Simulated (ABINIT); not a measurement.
# Quasiparticle gap of CsBH4 (F-43m) in ABINIT, part 3 of 3

How does a plane-wave GW calculation on CsBH4 (F-43m) run from the first input to the gap?

ABINIT 10.8.3; LDA and many-body steps on it, plane waves. Known limits of the many-body steps: not at the basis limit; no spin-orbit coupling; coarse k mesh.

So far. Step 4 (Empty states on the mesh, 2×2×2 mesh, 79 bands): On this mesh the gap is 5.297 eV. Step 5 (Screening, 2×2×2 mesh, 73 bands, screening to 106.1 eV): Local fields lower ε∞ by 14 %. On a Γ-centred mesh this coarse the value itself is usually too large, while a short band sum pulls it down.

## (6) Self-energy, 2×2×2 mesh, 73 bands, screening to 106.1 eV

The self-energy is evaluated for the states that the input lists, and the levels follow from it, in one-shot runs by the linearised quasiparticle equation.

This step: G0W0 on LDA, plane waves, norm-conserving pseudopotentials.

run.abi

```
acell 3*1.0 Angstrom
rprim 
  0.000000000000 3.665985860000 3.665985860000
  3.665985860000 0.000000000000 3.665985860000
  3.665985860000 3.665985860000 0.000000000000
ntypat 3
znucl 55 5 1
natom 6
typat 1 2 3 3 3 3
xred 
  0.000000000000 0.000000000000 0.000000000000
  0.500000000000 0.500000000000 0.500000000000
  0.596621622500 0.596621622500 0.596621622500
  0.210135132500 0.596621622500 0.596621622500
  0.596621622500 0.596621622500 0.210135132500
  0.596621622500 0.210135132500 0.596621622500
pp_dirpath "pseudos"
pseudos "Cs.upf, B.upf, H.upf"
ecut 34
ngkpt 2 2 2
nshiftk 1
shiftk 0 0 0
kptopt 1
chksymbreak 0
istwfk *1
occopt 1
irdwfk 1
optdriver 4
nband 73
gwcalctyp 0
ecutsigx 34
symsigma 1
nkptgw 2
kptgw 
  0.5000000000 0.5000000000 0.0000000000
  0.0000000000 0.0000000000 0.0000000000
bdgw 
  7 10
  6 12
ecuteps 3.9
irdscr 1
ppmodel 1
indata_prefix "in"
outdata_prefix "out"
tmpdata_prefix "tmp"
```

Command:

```bash
$ OMP_NUM_THREADS=1 mpirun -n 4 abinit run.abi > log
```

Numbers of over 12 decimals in the logs are rounded to 6 here.

What it wrote:

```text
.Version 10.8.3 of ABINIT. v10.8.2 released Aug 2026.

 Symmetries : space group F-4 3 m (#216); Bravais cF (face-center cubic)
[... echo of the input left out ...]
== DATASET  1 ==================================================================
-   mpi_nproc: 4, omp_nthreads: 1 (-1 if OMP is not activated)

--- !DatasetInfo
iteration_state: {dtset: 1, }
dimensions: {natom: 6, nkpt: 3, mband: 73, nsppol: 1, nspinor: 1, nspden: 1, mpw: 6346, }
cutoff_energies: {ecut:  34.0, pawecutdg:  -1.0, }
electrons: {nelect:   1.60000000E+01, charge:   0.00000000E+00, occopt:   1.00000000E+00, tsmear:   1.00000000E-02, }

 SIGMA: Calculation of the GW corrections

 Based on a program developped by R.W. Godby, V. Olevano, G. Onida, and L. Reining.
 Incorporated in ABINIT by V. Olevano, G.-M. Rignanese, and M. Torrent.
.Using double precision arithmetic ; gwpc =  8

[... cell and pseudopotentials left out ...]
--------------------------------------------------------------------------------

 ==== K-mesh for the wavefunctions ====
 Number of points in the irreducible wedge :     3
[... list of points left out ...]
 Together with 24 symmetry operations and time-reversal symmetry
 yields     8 points in the full Brillouin Zone.

 ==== Q-mesh for screening function ====
 Number of points in the irreducible wedge :     3
[... list of points left out ...]
 Together with 24 symmetry operations and time-reversal symmetry
 yields     8 points in the full Brillouin Zone.

 vcoul_init : cutoff-mode = AUXILIARY_FUNCTION
 q-points for optical limit:   1
     1)      0.000010    0.000020    0.000030
 setmesh: FFT mesh size selected  =    54x   54x   54
          total number of points  =       157464

 Number of electrons calculated from density =   16.0000; Expected =   16.0000
 average of density, n =  0.024061
 r_s =    2.1488
 omega_plasma =   14.9629 [eV]

 === KS Band Gaps ===
  >>>> For spin  1
   Minimum direct gap =   5.2971 [eV], located at k-point      :   0.5000  0.5000  0.0000
   Fundamental gap    =   5.2971 [eV], Top of valence bands at :   0.5000  0.5000  0.0000
                                       Bottom of conduction at :   0.5000  0.5000  0.0000
 SIGMA fundamental parameters:
 PLASMON POLE MODEL  1
 number of plane-waves for SigmaX                 6231
 number of plane-waves for SigmaC and W            259
 number of plane-waves for wavefunctions          6231
 number of bands                                    73
 number of independent spin polarizations            1
 number of spinorial components                      1
 number of k-points in IBZ                           3
 number of q-points in IBZ                           3
 number of symmetry operations                      24
 number of k-points in BZ                            8
 number of q-points in BZ                            8
 number of frequencies for dSigma/dE                 9
 frequency step for dSigma/dE [eV]                0.25
 number of omega for Sigma on real axis              0
 max omega for Sigma on real axis  [eV]           0.00
 zcut for avoiding poles [eV]                     0.10

 EPSILON^-1 parameters (SCR file):
 dimension of the eps^-1 matrix on file            259
 dimension of the eps^-1 matrix used               259
 number of plane-waves for wavefunctions          6231
 number of bands                                    73
 number of q-points in IBZ                           3
 number of frequencies                               2
 number of real frequencies                          1
 number of imag frequencies                          1

 matrix elements of self-energy operator (all in [eV])

 Perturbative Calculation

--- !SelfEnergy_ee
iteration_state: {dtset: 1, }
kpoint     : [   0.500,    0.500,    0.000, ]
spin       : 1
KS_gap     :    5.297
QP_gap     :    7.991
Delta_QP_KS:    2.694
data: !SigmaeeData |
     Band     E0 <VxcDFT>   SigX SigC(E0)      Z dSigC/dE  Sig(E)    E-E0       E
        7  -1.916 -12.132 -15.856   2.159   0.811  -0.234 -13.401  -1.269  -3.185
        8  -1.916 -12.132 -15.856   2.159   0.811  -0.234 -13.401  -1.269  -3.185
        9   3.381  -6.841  -2.774  -2.428   0.870  -0.150  -5.416   1.425   4.806
       10   5.981  -7.806  -3.071  -2.761   0.861  -0.162  -6.107   1.699   7.679

--- !SelfEnergy_ee
iteration_state: {dtset: 1, }
kpoint     : [   0.000,    0.000,    0.000, ]
spin       : 1
KS_gap     :    5.702
QP_gap     :    8.459
Delta_QP_KS:    2.757
data: !SigmaeeData |
     Band     E0 <VxcDFT>   SigX SigC(E0)      Z dSigC/dE  Sig(E)    E-E0       E
        6  -1.942 -12.060 -15.855   2.206   0.809  -0.236 -13.346  -1.286  -3.229
        7  -1.942 -12.060 -15.855   2.206   0.809  -0.236 -13.346  -1.286  -3.229
        8  -1.942 -12.060 -15.855   2.206   0.809  -0.236 -13.346  -1.286  -3.229
        9   3.759  -7.386  -3.113  -2.566   0.862  -0.161  -5.915   1.471   5.230
       10   4.778  -7.622  -3.174  -2.544   0.864  -0.157  -5.976   1.646   6.424
       11   4.778  -7.622  -3.174  -2.544   0.864  -0.157  -5.976   1.646   6.424
       12   4.778  -7.622  -3.174  -2.544   0.864  -0.157  -5.976   1.646   6.424

== END DATASET(S) ==============================================================
================================================================================

 -outvars: echo values of variables after computation  --------
           etotal      0.0000000000E+00
            nband          73
             nkpt           3
          spgroup         216
 [... the other variables as echoed above ...]

 Calculation completed.
```

Run time: 5.8 s. Hardware: 4 MPI ranks of Arm Neoverse V1, shared host; peak memory 0.69 GiB.

Numbers from this step:

| Property | Result |
| --- | --- |
| G0W0 gap on the points computed | 7.991 eV |
| starting gap on the mesh | 5.297 eV |
| k of the valence top | 0.5, 0.5, 0 |
| k of the conduction bottom | 0.5, 0.5, 0 |
| Z at the valence top | 0.811 |
| Z at the conduction bottom | 0.87 |
| least direct G0W0 gap on the computed points | 7.991 eV |

The gap on the mesh goes from 5.30 eV to 7.99 eV, a correction of +2.69 eV.

Limits: finite bands, cutoff and mesh; no spin-orbit coupling; coarse k mesh. v1 is the top filled band, c1 the lowest empty one. The levels before and after the correction (eV, zero at the valence-band top of each column):

|  | conduction bottom | valence top |
| --- | --- | --- |
| Kohn-Sham | 5.30 | 0.00 |
| G0W0 | 7.99 | 0.00 |

|  | level | energy (eV) |
| --- | --- | --- |
| Kohn-Sham | (0.5 0.5 0) v2-v1 | 0.000 |
| Kohn-Sham | (0.5 0.5 0) c1 | 5.297 |
| Kohn-Sham | (0.5 0.5 0) c2 | 7.897 |
| G0W0 | (0.5 0.5 0) v2-v1 | 0.000 |
| G0W0 | (0.5 0.5 0) c1 | 7.991 |
| G0W0 | (0.5 0.5 0) c2 | 10.864 |

## (7) Where the time went

Times are wall times on 4 MPI ranks of Arm Neoverse V1, shared host, good to a factor of about two.

| step | time | share | memory (GiB) |
| --- | --- | --- | --- |
| ground state | 23 s | 27 % | 0.44 |
| bands along the symmetry lines | 33 s | 39 % | 0.41 |
| empty states on the mesh | 17 s | 20 % | 0.37 |
| screening | 5.4 s | 6 % | 0.74 |
| self-energy | 5.8 s | 7 % | 0.69 |

## (8) Outcome

```
LDA gap              : 5.30 eV, direct
G0W0 gap on the mesh : 7.99 eV
GW settings          : 2×2×2 mesh, 73 bands, screening to 106.1 eV, Godby-Needs plasmon pole
known limits         : not at the basis limit; no spin-orbit coupling; coarse k mesh
```

G0W0 moves the gap on the mesh from 5.30 eV to 7.99 eV (+2.69 eV), with Z of 0.81 and 0.87 at the edges. Local fields lower the RPA ε∞ on this mesh from 2.75 to 2.35; a Γ-centred mesh this coarse tends to raise both, most where the direct gap is narrow, while a short band sum lowers them. Only 2 of the mesh's irreducible points were corrected, so a valley elsewhere could overtake. Bands and cutoff are finite, so the gap is not at the basis limit. The miss can reach some tenths of an eV and take either sign; the mesh is an error of its own. In the G0W0 run levels were corrected at 2 k points alone, so a gap called «on the mesh» is the least over those, and an edge elsewhere would be missed. The 2×2×2 mesh is coarse for this cell, which bears on the long-range parts of exchange and screening. The many-body steps are scalar-relativistic: spin-orbit coupling is not in them.

[Paths, hosts, dates, memory and timing lines, banners, echoed tables and standing remarks are left out of the program output.]

[Logs are printed without paths, hosts, clocks, repeated set-up lines and the standing remarks that a program may print on its own settings, such as how far it seeks lower states.]

[Runs of the session that timed out or met a known fault of the program may be left out.]

[Hosts, paths, dates, database ids (printed as entryN), source tags and the programs' standing remarks are cut or masked in the printed files.]

[G0W0 gaps are taken among the corrected bands and points alone; a level outside them can change the order at an edge.]

[Where the unnamed code stands beside ABINIT at settings called matched, ABINIT's density can come from a denser mesh and the files from another edition; pairs whose starting gaps differed by over 0.03 eV were left out, so agreement reads better than it is.]
